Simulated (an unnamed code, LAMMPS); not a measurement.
# A frame of liquid (Cs,Li)Cl from 1300 K, run at 300 K (106 atoms) in motion

Wanted: a short trajectory of a frame of liquid (Cs,Li)Cl from 1300 K, run at 300 K (106 atoms) with its pair distributions.

Calculated with the unnamed code; Kohn-Sham DFT, PBEsol, PAW (set soft_2), plane waves.

### 1. Set-up

The cell holds 106 atoms: 12 Cs, 41 Li and 53 Cl. Its edges and angles: a = 14.984 Å, b = 14.984 Å, c = 14.984 Å, α = 90.0°, β = 90.0°, γ = 90.0°. 106 atoms (12 Cs, 41 Li, 53 Cl) placed at random at 1.85 g/cm³, melted at 1800 K for 10 ps at fixed volume with the Lennard-Jones and Coulomb ion parameters for SPC/E (Joung and Cheatham, J. Phys. Chem. B 112, 9020 (2008)), full charges. Snapshot at the end of a hold of 20 ps at 1300 K and fixed volume.

What the set-up can't give: The network of bonds at the start is that of the classical potential that made the cell, and needn't be the one that DFT or experiment would give. The cell was made at 1300 K but the dynamics is set to 300 K: the trajectory isn't one at 1300 K. The ion parameters were fitted for water, not for melts, so the starting structure of this cell may lie well off the real melt's. Only the Γ point is sampled, in a cell whose shortest periodic width is 15 Å. Spin–orbit coupling is left out, which matters for the levels of the heavy elements.

### 2. Making the structure

A classical potential supplies the starting structure, since it reaches far longer times than DFT.

This step: classical MD, Lennard-Jones and Coulomb ion parameters for SPC/E (Joung and Cheatham, J. Phys. Chem. B 112, 9020 (2008)), full charges (LAMMPS 22 Jul 2025 - Update 4).

Input file in.lmp:

```
# melt-quench of Cs12Li41Cl53
units metal
atom_style charge
boundary p p p
region box block 0 14.9841 0 14.9841 0 14.9841
create_box 3 box
mass 1 132.9055   # Cs
mass 2 6.9400   # Li
mass 3 35.4500   # Cl
create_atoms 1 random 12 494053 NULL overlap 2.2 maxtry 2000
create_atoms 2 random 41 494060 NULL overlap 2.2 maxtry 2000
create_atoms 3 random 53 494067 NULL overlap 2.2 maxtry 2000
pair_style lj/cut/coul/long 9.0
pair_modify mix arithmetic tail yes
pair_coeff 1 1 0.003897 3.6010   # Cs
pair_coeff 2 2 0.014602 1.4094   # Li
pair_coeff 3 3 0.000554 4.8305   # Cl
set type 1 charge 1
set type 2 charge 1
set type 3 charge -1
kspace_style pppm 1.0e-4
neigh_modify delay 0 every 1 check yes
thermo_style custom step time temp pe press density
thermo_modify norm yes
timestep 0.002
thermo 100
min_style cg
minimize 1e-4 1e-4 200 2000
reset_timestep 0
velocity all create 1800 494054 mom yes dist gaussian
fix lim all nve/limit 0.05
fix lan all langevin 1800 1800 0.2 494055 zero yes
thermo 500
run 1000 post no
# [... 10 lines left out ...]
compute msd all msd com yes
thermo 2500
fix md all nvt temp 1300 1300 0.2
run 10000 post no
print "== T1300: mean square displacement over the hold $(c_msd[4]:%.2f) A^2"
unfix md
uncompute msd
write_dump all custom T1300.dump id type xs ys zs modify sort id
```

On the command line:

```bash
lmp -in in.lmp -log none -nocite
```

Numbers of over 12 decimals in the logs are rounded to 6 here.

The program printed:

```text
LAMMPS (22 Jul 2025 - Update 4)
Created orthogonal box = (0 0 0) to (14.9841 14.9841 14.9841)
Created 12 atoms
Created 41 atoms
Created 53 atoms
PPPM initialization ...
  G vector (1/distance) = 0.30696867
  grid = 10 10 10
  estimated relative force accuracy = 8.094369e-05
   Step          Time           Temp          PotEng         Press         Density
         0   0              0              1.7666691      535955.09      1.8549979
       100   0.2            0             -4.1177637     -6071.3975      1.8549979
       107   0.214          0             -4.1222697     -6806.8913      1.8549979
[... 21 lines left out ...]
5000 steps with 106 atoms
   Step          Time           Temp          PotEng         Press         Density
[... 5 lines left out ...]
2500 steps with 106 atoms
   Step          Time           Temp          PotEng         Press         Density
[... 2 lines left out ...]
     12500   25             1110.7966     -3.9346413     -312.54604      1.8549979
     15000   30             1368.8397     -3.9498279      3289.6889      1.8549979
     17500   35             1172.1207     -3.9280466      4622.5583      1.8549979
     18500   37             1230.6744     -3.9830421      7606.7086      1.8549979
10000 steps with 106 atoms
== T1300: mean square displacement over the hold 65.43 A^2
```

### 3. Dynamics started at 300 K

A Langevin thermostat couples each atom to a heat bath, at the price of damped dynamics. The time step is 1.0 fs.

Input file input.yaml:

```yaml
crystal:
  lattice:
    - [14.9841, 0.0, 0.0]
    - [0.0, 14.9841, 0.0]
    - [0.0, 0.0, 14.9841]
  atoms:
    - { symbol: Cs, position: [0.28648, 0.22948, 0.3865] }
    - { symbol: Cs, position: [0.28481, 0.88794, 0.38241] }
    - { symbol: Cs, position: [0.76026, 0.51163, 0.27124] }
    - { symbol: Cs, position: [0.1653, 0.99809, 0.87482] }
    - { symbol: Cs, position: [0.51065, 0.92102, 0.14594] }
    - { symbol: Cs, position: [0.07891, 0.08563, 0.54165] }
    - { symbol: Cs, position: [0.65416, 0.9284, 0.51454] }
    - { symbol: Cs, position: [0.29007, 0.30503, 0.736] }
    - { symbol: Cs, position: [0.82829, 0.50743, 0.85414] }
    - { symbol: Cs, position: [0.94151, 0.77829, 0.00914] }
    - { symbol: Cs, position: [0.01522, 0.28404, 0.87796] }
    - { symbol: Cs, position: [0.08007, 0.48503, 0.43164] }
    - { symbol: Li, position: [0.52209, 0.90512, 0.74621] }
    - { symbol: Li, position: [0.53609, 0.66647, 0.60049] }
    - { symbol: Li, position: [0.98059, 0.52542, 0.14318] }
    - { symbol: Li, position: [0.06782, 0.78829, 0.73442] }
    - { symbol: Li, position: [0.74359, 0.74082, 0.7843] }
    - { symbol: Li, position: [0.57288, 0.32368, 0.02164] }
    - { symbol: Li, position: [0.60359, 0.58688, 0.98872] }
    - { symbol: Li, position: [0.96557, 0.31045, 0.10507] }
    - { symbol: Li, position: [0.5847, 0.32789, 0.44831] }
    - { symbol: Li, position: [0.90666, 0.27036, 0.33121] }
    - { symbol: Li, position: [0.42019, 0.78448, 0.89844] }
    - { symbol: Li, position: [0.68956, 0.78878, 0.3448] }
    - { symbol: Li, position: [0.38445, 0.49164, 0.96249] }
    - { symbol: Li, position: [0.21418, 0.15005, 0.05976] }
    - { symbol: Li, position: [0.07232, 0.32943, 0.58688] }
    - { symbol: Li, position: [0.4597, 0.39796, 0.2373] }
    - { symbol: Li, position: [0.9266, 0.69988, 0.35091] }
    - { symbol: Li, position: [0.26549, 0.68422, 0.60673] }
    - { symbol: Li, position: [0.69917, 0.03041, 0.83849] }
    - { symbol: Li, position: [0.89298, 0.0415, 0.75324] }
    - { symbol: Li, position: [0.97526, 0.97406, 0.35492] }
    - { symbol: Li, position: [0.20576, 0.63169, 0.87875] }
    - { symbol: Li, position: [0.78813, 0.17587, 0.49112] }
    - { symbol: Li, position: [0.40507, 0.22307, 0.12454] }
    - { symbol: Li, position: [0.22678, 0.63372, 0.28977] }
    - { symbol: Li, position: [0.19975, 0.03036, 0.21504] }
    - { symbol: Li, position: [0.19531, 0.84439, 0.06855] }
    - { symbol: Li, position: [0.43553, 0.68376, 0.12571] }
    - { symbol: Li, position: [0.94199, 0.0378, 0.07154] }
    - { symbol: Li, position: [0.74427, 0.14744, 0.03123] }
    - { symbol: Li, position: [0.76075, 0.99184, 0.26077] }
    - { symbol: Li, position: [0.5257, 0.1024, 0.35745] }
    - { symbol: Li, position: [0.46854, 0.17558, 0.59497] }
    - { symbol: Li, position: [0.69234, 0.66557, 0.12288] }
    - { symbol: Li, position: [0.4638, 0.07032, 0.9487] }
    - { symbol: Li, position: [0.12641, 0.48807, 0.74372] }
    - { symbol: Li, position: [0.3247, 0.96248, 0.67692] }
    - { symbol: Li, position: [0.56648, 0.455, 0.73919] }
    - { symbol: Li, position: [0.48915, 0.59984, 0.34389] }
    - { symbol: Li, position: [0.83226, 0.46582, 0.55672] }
    - { symbol: Li, position: [0.33965, 0.47998, 0.48354] }
    - { symbol: Cl, position: [0.85537, 0.10461, 0.60763] }
    - { symbol: Cl, position: [0.20316, 0.88397, 0.62189] }
    - { symbol: Cl, position: [0.30579, 0.99076, 0.0938] }
    - { symbol: Cl, position: [0.4567, 0.94596, 0.59014] }
    - { symbol: Cl, position: [0.2243, 0.47502, 0.8809] }
    - { symbol: Cl, position: [0.69201, 0.54477, 0.73532] }
    - { symbol: Cl, position: [0.60081, 0.72204, 0.24138] }
    - { symbol: Cl, position: [0.10284, 0.21124, 0.70976] }
    - { symbol: Cl, position: [0.53576, 0.74783, 0.74357] }
    - { symbol: Cl, position: [0.87898, 0.1, 0.32127] }
    - { symbol: Cl, position: [0.13366, 0.79146, 0.92082] }
    - { symbol: Cl, position: [0.13877, 0.64904, 0.71972] }
    - { symbol: Cl, position: [0.96891, 0.44641, 0.99265] }
    - { symbol: Cl, position: [0.35982, 0.65499, 0.99426] }
    - { symbol: Cl, position: [0.04015, 0.27387, 0.43939] }
    - { symbol: Cl, position: [0.30325, 0.14159, 0.57327] }
    - { symbol: Cl, position: [0.58733, 0.16834, 0.01119] }
    - { symbol: Cl, position: [0.55092, 0.46546, 0.8975] }
    - { symbol: Cl, position: [0.54808, 0.75085, 0.01296] }
    - { symbol: Cl, position: [0.2516, 0.68957, 0.44204] }
    - { symbol: Cl, position: [0.87747, 0.58462, 0.43143] }
    - { symbol: Cl, position: [0.83119, 0.11012, 0.87727] }
    - { symbol: Cl, position: [0.74494, 0.90334, 0.76372] }
    - { symbol: Cl, position: [0.05975, 0.15592, 0.02257] }
    - { symbol: Cl, position: [0.41361, 0.38656, 0.08027] }
    [... 22 atom lines left out ...]
    - { symbol: Cl, position: [0.60998, 0.72018, 0.47702] }
    - { symbol: Cl, position: [0.83751, 0.86094, 0.35544] }
    - { symbol: Cl, position: [0.37511, 0.05291, 0.31483] }
    - { symbol: Cl, position: [0.7764, 0.33539, 0.44702] }
    - { symbol: Cl, position: [0.31268, 0.74232, 0.19508] }
    - { symbol: Cl, position: [0.62038, 0.95271, 0.30941] }
kpoints:
  mp_grid: { grid: [1, 1, 1] }
hamiltonian:
  xc: pbesol
scf:
  occupations: { method: gaussian, width: 0.05 }
output:
  forces: true
md:
  timestep: 1.0
  n_steps: 70
  ensemble: nvt_langevin
  temperature: 300
  initial_velocities: maxwell_boltzmann
  seed: 3018
```

On the command line:

```bash
dft run input.yaml --threads 4 --pin off --max-ram 8192MiB --backend cpu --events-out ev --progress --plain --runs-dir out
```

The program printed:

```text
Warning: md: disabling space-group detection — thermal motion breaks the input geometry's symmetry, so no spatial operation reduces the k-mesh or symmetrises the density; time reversal is kept, so that k and −k are solved as one point where they differ and the mesh holds both, and exact exchange and, on two spinor components, a DFT+U term hold to it where the run has them: [...]
Engine: dft, aarch64-unknown-linux-gnu
Pseudopotentials: kind: paw
Pseudopotential: Cs, paw, valence charge 9, recommended cutoff 420 eV (normal), Cs.paw
Pseudopotential: Li, paw, valence charge 3, recommended cutoff 420 eV (normal), Li.paw
Pseudopotential: Cl, paw, valence charge 7, recommended cutoff 420 eV (normal), Cl.paw
[... 3 lines on functional and potentials left out ...]
Crystal: 106 atoms, lattice volume = 3364.279 Å³
Basis set: ecut = 420 eV, 65699 PW (Γ), exchange–correlation on 216×216×216 points (8 copies of the dense FFT grid, shifted against one another)
Bands: 407, of which v1, the nominal top of the filled ones, is band 301 counted from 1 (300 counted from 0)
Symmetry: 1 space group operations
k-points: 1
[... 9 lines on functional and potentials left out ...]
Initial density: superposition of atomic densities (neutral atoms: chi_scale 0, normalization atom), corrected by the library's trained network
Initial wavefunctions: pseudopotential atomic-orbital guess
Functional: x = pbesol(κ = 0.804, μ = 0.123457), c = pbesol(β = 0.046)
SCF iter   1: F=—  HF=-131750.181225 eV  |F-HF|=—  |Δ(HF+E_count)|=         —  Δρ=2.40e-3  dr2=3.34e-1  ethr=1.77e-3  ⟨swp⟩=7.0  Hψ=1833  notcnv=0  defer=77
preconditioner: auto → Resta (q_TF=auto, 2.048 Å⁻¹)  ε∞=2.7  [insulator: Δε(μ)=3.748 eV  Ē_g=11.036 eV  σ=0.050 eV  W_gap=1.00  n_scr=460 (ndim 8)  ℏωp=14.3 eV  f_vac=0.199  D(μ)=0.00/eV (n_scr^D=0)  ε∞_Penn≈2.7]
SCF iter   2: F=—  HF=-131750.022231 eV  |F-HF|=—  |Δ(HF+E_count)|=   1.59e-1  Δρ=9.16e-4  dr2=4.69e-2  ethr=5.55e-5  ⟨swp⟩=2.0  Hψ=728  notcnv=0  defer=96
SCF iter   3: F=—  HF=-131750.015260 eV  |F-HF|=—  |Δ(HF+E_count)|=   6.97e-3  Δρ=2.82e-4  dr2=5.75e-3  ethr=7.78e-6  ⟨swp⟩=2.0  Hψ=620  notcnv=0  defer=96
SCF iter   4: F=—  HF=-131750.016528 eV  |F-HF|=—  |Δ(HF+E_count)|=   1.27e-3  Δρ=7.14e-5  dr2=4.95e-4  ethr=9.54e-7  ⟨swp⟩=2.0  Hψ=478  notcnv=0  defer=96
SCF iter   5: F=—  HF=-131750.016811 eV  |F-HF|=—  |Δ(HF+E_count)|=   2.83e-4  Δρ=2.52e-5  dr2=4.28e-5  ethr=8.22e-8  ⟨swp⟩=2.0  Hψ=556  notcnv=0  defer=96
SCF iter   6: F=—  HF=-131750.019545 eV  |F-HF|=—  |Δ(HF+E_count)|=   2.73e-3  Δρ=8.11e-6  dr2=4.45e-6  ethr=7.11e-9  ⟨swp⟩=2.0  Hψ=707  notcnv=0  defer=97
SCF iter   7: F=—  HF=-131750.019549 eV  |F-HF|=—  |Δ(HF+E_count)|=   4.63e-6  Δρ=2.35e-6  dr2=3.41e-7  ethr=7.39e-10  ⟨swp⟩=2.0  Hψ=556  notcnv=0  defer=97
SCF iter   8: F=-131750.019550 eV  HF=-131750.019550 eV  |F-HF|=1.12e-8  |Δ(HF+E_count)|=   3.47e-7  Δρ=8.35e-7  dr2=4.46e-8  ethr=1.66e-11  ⟨swp⟩=4.0  Hψ=1219  notcnv=0
SCF 1 converged in 8 iterations: F = -131750.019550 eV  dr2 = 4.46e-8
  greatest PAW one-centre occupation: 1.000 electrons in one spin orbital (limit 2), on the Li atom at site 25 (counted from 0), in its partial waves of l = 0
md step     0: t =     0.00 fs  T =   297.2 K  F+E_penalty+E_count = -131750.01954963 eV  E_kin = 4.071690 eV  (8 SCF iters)
[... from here on, the SCF cycles and remarks between the steps are left out ...]
md step     1: t =     1.00 fs  T =   302.9 K  F+E_penalty+E_count = -131750.04548731 eV  E_kin = 4.150765 eV  (6 SCF iters)
md step     2: t =     2.00 fs  T =   299.1 K  F+E_penalty+E_count = -131750.07640246 eV  E_kin = 4.098056 eV  (6 SCF iters)
md step     3: t =     3.00 fs  T =   303.3 K  F+E_penalty+E_count = -131750.11208769 eV  E_kin = 4.156276 eV  (6 SCF iters)
md step     4: t =     4.00 fs  T =   305.7 K  F+E_penalty+E_count = -131750.15641263 eV  E_kin = 4.188388 eV  (6 SCF iters)
md step     5: t =     5.00 fs  T =   314.3 K  F+E_penalty+E_count = -131750.21008583 eV  E_kin = 4.305845 eV  (4 SCF iters)
md step     6: t =     6.00 fs  T =   321.3 K  F+E_penalty+E_count = -131750.27106276 eV  E_kin = 4.401801 eV  (4 SCF iters)
md step     7: t =     7.00 fs  T =   324.5 K  F+E_penalty+E_count = -131750.33728022 eV  E_kin = 4.446180 eV  (4 SCF iters)
md step     8: t =     8.00 fs  T =   334.7 K  F+E_penalty+E_count = -131750.40775694 eV  E_kin = 4.585520 eV  (4 SCF iters)
md step     9: t =     9.00 fs  T =   340.1 K  F+E_penalty+E_count = -131750.48352371 eV  E_kin = 4.659558 eV  (4 SCF iters)
md step    10: t =    10.00 fs  T =   351.3 K  F+E_penalty+E_count = -131750.56340552 eV  E_kin = 4.813756 eV  (6 SCF iters)
md step    11: t =    11.00 fs  T =   354.9 K  F+E_penalty+E_count = -131750.64685038 eV  E_kin = 4.862680 eV  (4 SCF iters)
md step    12: t =    12.00 fs  T =   365.9 K  F+E_penalty+E_count = -131750.73449357 eV  E_kin = 5.013205 eV  (4 SCF iters)
md step    13: t =    13.00 fs  T =   358.7 K  F+E_penalty+E_count = -131750.82562143 eV  E_kin = 4.915143 eV  (4 SCF iters)
md step    14: t =    14.00 fs  T =   371.0 K  F+E_penalty+E_count = -131750.91798067 eV  E_kin = 5.083808 eV  (4 SCF iters)
md step    15: t =    15.00 fs  T =   380.6 K  F+E_penalty+E_count = -131751.01018508 eV  E_kin = 5.214785 eV  (4 SCF iters)
md step    16: t =    16.00 fs  T =   387.0 K  F+E_penalty+E_count = -131751.10300126 eV  E_kin = 5.302548 eV  (4 SCF iters)
md step    17: t =    17.00 fs  T =   399.7 K  F+E_penalty+E_count = -131751.19581041 eV  E_kin = 5.476350 eV  (4 SCF iters)
md step    18: t =    18.00 fs  T =   402.7 K  F+E_penalty+E_count = -131751.28784397 eV  E_kin = 5.517410 eV  (4 SCF iters)
md step    19: t =    19.00 fs  T =   408.3 K  F+E_penalty+E_count = -131751.38179042 eV  E_kin = 5.594788 eV  (4 SCF iters)
md step    20: t =    20.00 fs  T =   418.0 K  F+E_penalty+E_count = -131751.48101202 eV  E_kin = 5.727309 eV  (6 SCF iters)
md step    21: t =    21.00 fs  T =   421.2 K  F+E_penalty+E_count = -131751.58609227 eV  E_kin = 5.771570 eV  (4 SCF iters)
md step    22: t =    22.00 fs  T =   420.9 K  F+E_penalty+E_count = -131751.69585364 eV  E_kin = 5.766338 eV  (4 SCF iters)
md step    23: t =    23.00 fs  T =   429.7 K  F+E_penalty+E_count = -131751.81011929 eV  E_kin = 5.887596 eV  (4 SCF iters)
[...]
md step    63: t =    63.00 fs  T =   505.0 K  F+E_penalty+E_count = -131754.57786622 eV  E_kin = 6.919853 eV  (4 SCF iters)
md step    64: t =    64.00 fs  T =   506.5 K  F+E_penalty+E_count = -131754.61863172 eV  E_kin = 6.940095 eV  (4 SCF iters)
md step    65: t =    65.00 fs  T =   507.8 K  F+E_penalty+E_count = -131754.65948426 eV  E_kin = 6.957897 eV  (4 SCF iters)
md step    66: t =    66.00 fs  T =   501.3 K  F+E_penalty+E_count = -131754.70142314 eV  E_kin = 6.868440 eV  (4 SCF iters)
md step    67: t =    67.00 fs  T =   513.5 K  F+E_penalty+E_count = -131754.74820812 eV  E_kin = 7.035581 eV  (4 SCF iters)
md step    68: t =    68.00 fs  T =   507.9 K  F+E_penalty+E_count = -131754.79646659 eV  E_kin = 6.958782 eV  (4 SCF iters)
md step    69: t =    69.00 fs  T =   518.4 K  F+E_penalty+E_count = -131754.84095320 eV  E_kin = 7.102762 eV  (4 SCF iters)
md step    70: t =    70.00 fs  T =   523.9 K  F+E_penalty+E_count = -131754.88292653 eV  E_kin = 7.178906 eV  (6 SCF iters)
SCF converged after 6 iterations
Free energy (F): -131754.882927 eV
Harris-Foulkes:  -131754.882926 eV  (|F-HF|=3.61e-8)
Internal energy: -131754.882927 eV  (E = F + TS)
E sigma→0 (E₀):  -131754.882927 eV
Fermi energy:    1.919523 eV
--- Per-component energies (eV) ---
  E_band       = -6527.168652
  E_kinetic    = 11125.074447
  E_local      = -29835.608674  (includes V_loc(G=0)·N_el)
  E_nonlocal   = 547.816129
  E_hartree    = 10377.064229
  E_xc         = -8128.913559
  E_vxc        = -8515.176003  (∫ρ·V_xc dr)
  E_paw        = -94625.687854  (= ΣΔE_a)
  E_vpaw       = -603.406496  (= ΣTr[D̂ρ^β])
  E_aug_tail   = 0.005475  (compensation charges beyond the density's cutoff)
  E_ewald      = -21220.519941
  E_core_change = 5.886822  (= ΣΔE_core)
  E_smearing   = -0.000000  (= −TS)
  E_closure    = 0.000000  (closes the sum)
  Σ components = -131754.882927   (vs F -131754.882927, Δ=0.00e0)
--- Forces (eV/Å), atoms counted from 1 ---
  atom   1  Cs     0.13528631     0.06396436    -0.01733017
  atom   2  Cs     0.25013167     0.30110056     0.01754119
  atom   3  Cs    -0.39415637    -0.51937038     0.04040424
  atom   4  Cs    -0.27660161    -0.01660955    -0.04160408
  atom   5  Cs     0.15157773     0.18982740     0.07389423
  atom   6  Cs    -0.13391567    -0.33784997     0.38799006
  atom   7  Cs     0.49953007     0.13952611     0.49982989
  atom   8  Cs     0.42960542    -0.13424222     0.27437670
  atom   9  Cs    -0.19629165     0.15456536     0.02232402
  atom  10  Cs    -0.16613386     0.10723417     0.03638793
  atom  11  Cs    -0.13206669    -0.07107022     0.32481910
  atom  12  Cs    -0.19538272     0.16909166    -0.41220519
  atom  13  Li     0.54138941     0.32325555     0.07123443
  atom  14  Li    -0.10363412    -0.37942708    -0.12371781
[...]
atom 105  Cl     0.31134945     0.18116422    -0.48657024
  atom 106  Cl    -0.09608747    -0.08508313    -0.06448294
  max |Σ_I F_I| component: 7.30e-5 eV/Å
--- MD trajectory: 70 steps, t = 0.0 → 70.0 fs ---
  final state: T = 523.9 K   F+E_penalty+E_count = -131754.88292653 eV   E_kin = 7.178906 eV
```

Elapsed: 24 min, on 4 threads of Arm Neoverse V1, shared host; peak memory 4.2 GiB.

The program notes that it switched symmetry off.

Rows from the run:

```csv
time (fs),T (K),potential (meV/atom)
0.0,297,0.0
5.0,314,-1.8
9.0,340,-4.4
14.0,371,-8.5
19.0,408,-12.9
23.0,430,-16.9
28.0,444,-22.5
33.0,479,-28.1
37.0,498,-32.0
42.0,499,-35.5
47.0,505,-37.7
51.0,514,-39.1
56.0,505,-40.5
61.0,511,-42.3
65.0,508,-43.8
70.0,524,-45.9
```

Mean square displacement from the first frame to the last: Cs 0.041 Å², Li 0.35 Å², Cl 0.11 Å².

The mean square displacement by time lag:

```csv
time lag (fs),Cl (Å²),Cs (Å²),Li (Å²)
1.0,3.3e-5,1.1e-5,1.5e-4
2.0,1.3e-4,4.4e-5,5.9e-4
3.0,2.9e-4,1.0e-4,0.00132
5.0,8.1e-4,2.8e-4,0.00364
6.0,0.00116,4.0e-4,0.00524
8.0,0.00206,7.1e-4,0.00927
9.0,0.00260,9.0e-4,0.0117
10.0,0.00321,0.00111,0.0144
12.0,0.00460,0.00160,0.0205
13.0,0.00538,0.00188,0.0240
15.0,0.00713,0.00250,0.0316
16.0,0.00809,0.00284,0.0358
18.0,0.0102,0.00360,0.0447
19.0,0.0113,0.00401,0.0495
20.0,0.0125,0.00444,0.0545
22.0,0.0150,0.00536,0.0650
23.0,0.0164,0.00586,0.0704
25.0,0.0192,0.00691,0.0818
26.0,0.0207,0.00747,0.0878
27.0,0.0223,0.00804,0.0938
29.0,0.0255,0.00925,0.106
30.0,0.0272,0.00989,0.113
32.0,0.0307,0.0112,0.126
33.0,0.0325,0.0119,0.132
35.0,0.0363,0.0133,0.146
```

Over the second half of 70 fs the temperature averages 507 K with swings of 8 K r.m.s. From first frame to last Li has the largest mean square displacement, 0.35 Å² at the end; the farthest move is 1.51 Å. The mean temperature of 507 K lies well off the 300 K of the input, so the thermostat hasn't yet brought the run to equilibrium. The run spans 0.07 ps, too short for its means to be equilibrium values.

[end of part 1 of 2]

[Logs are printed without paths, hosts, clocks, repeated set-up lines and the standing remarks that a program may print on its own settings, such as how far it seeks lower states.]

[Hosts, paths, dates, database ids (printed as entryN), source tags and the programs' standing remarks are cut or masked in the printed files.]
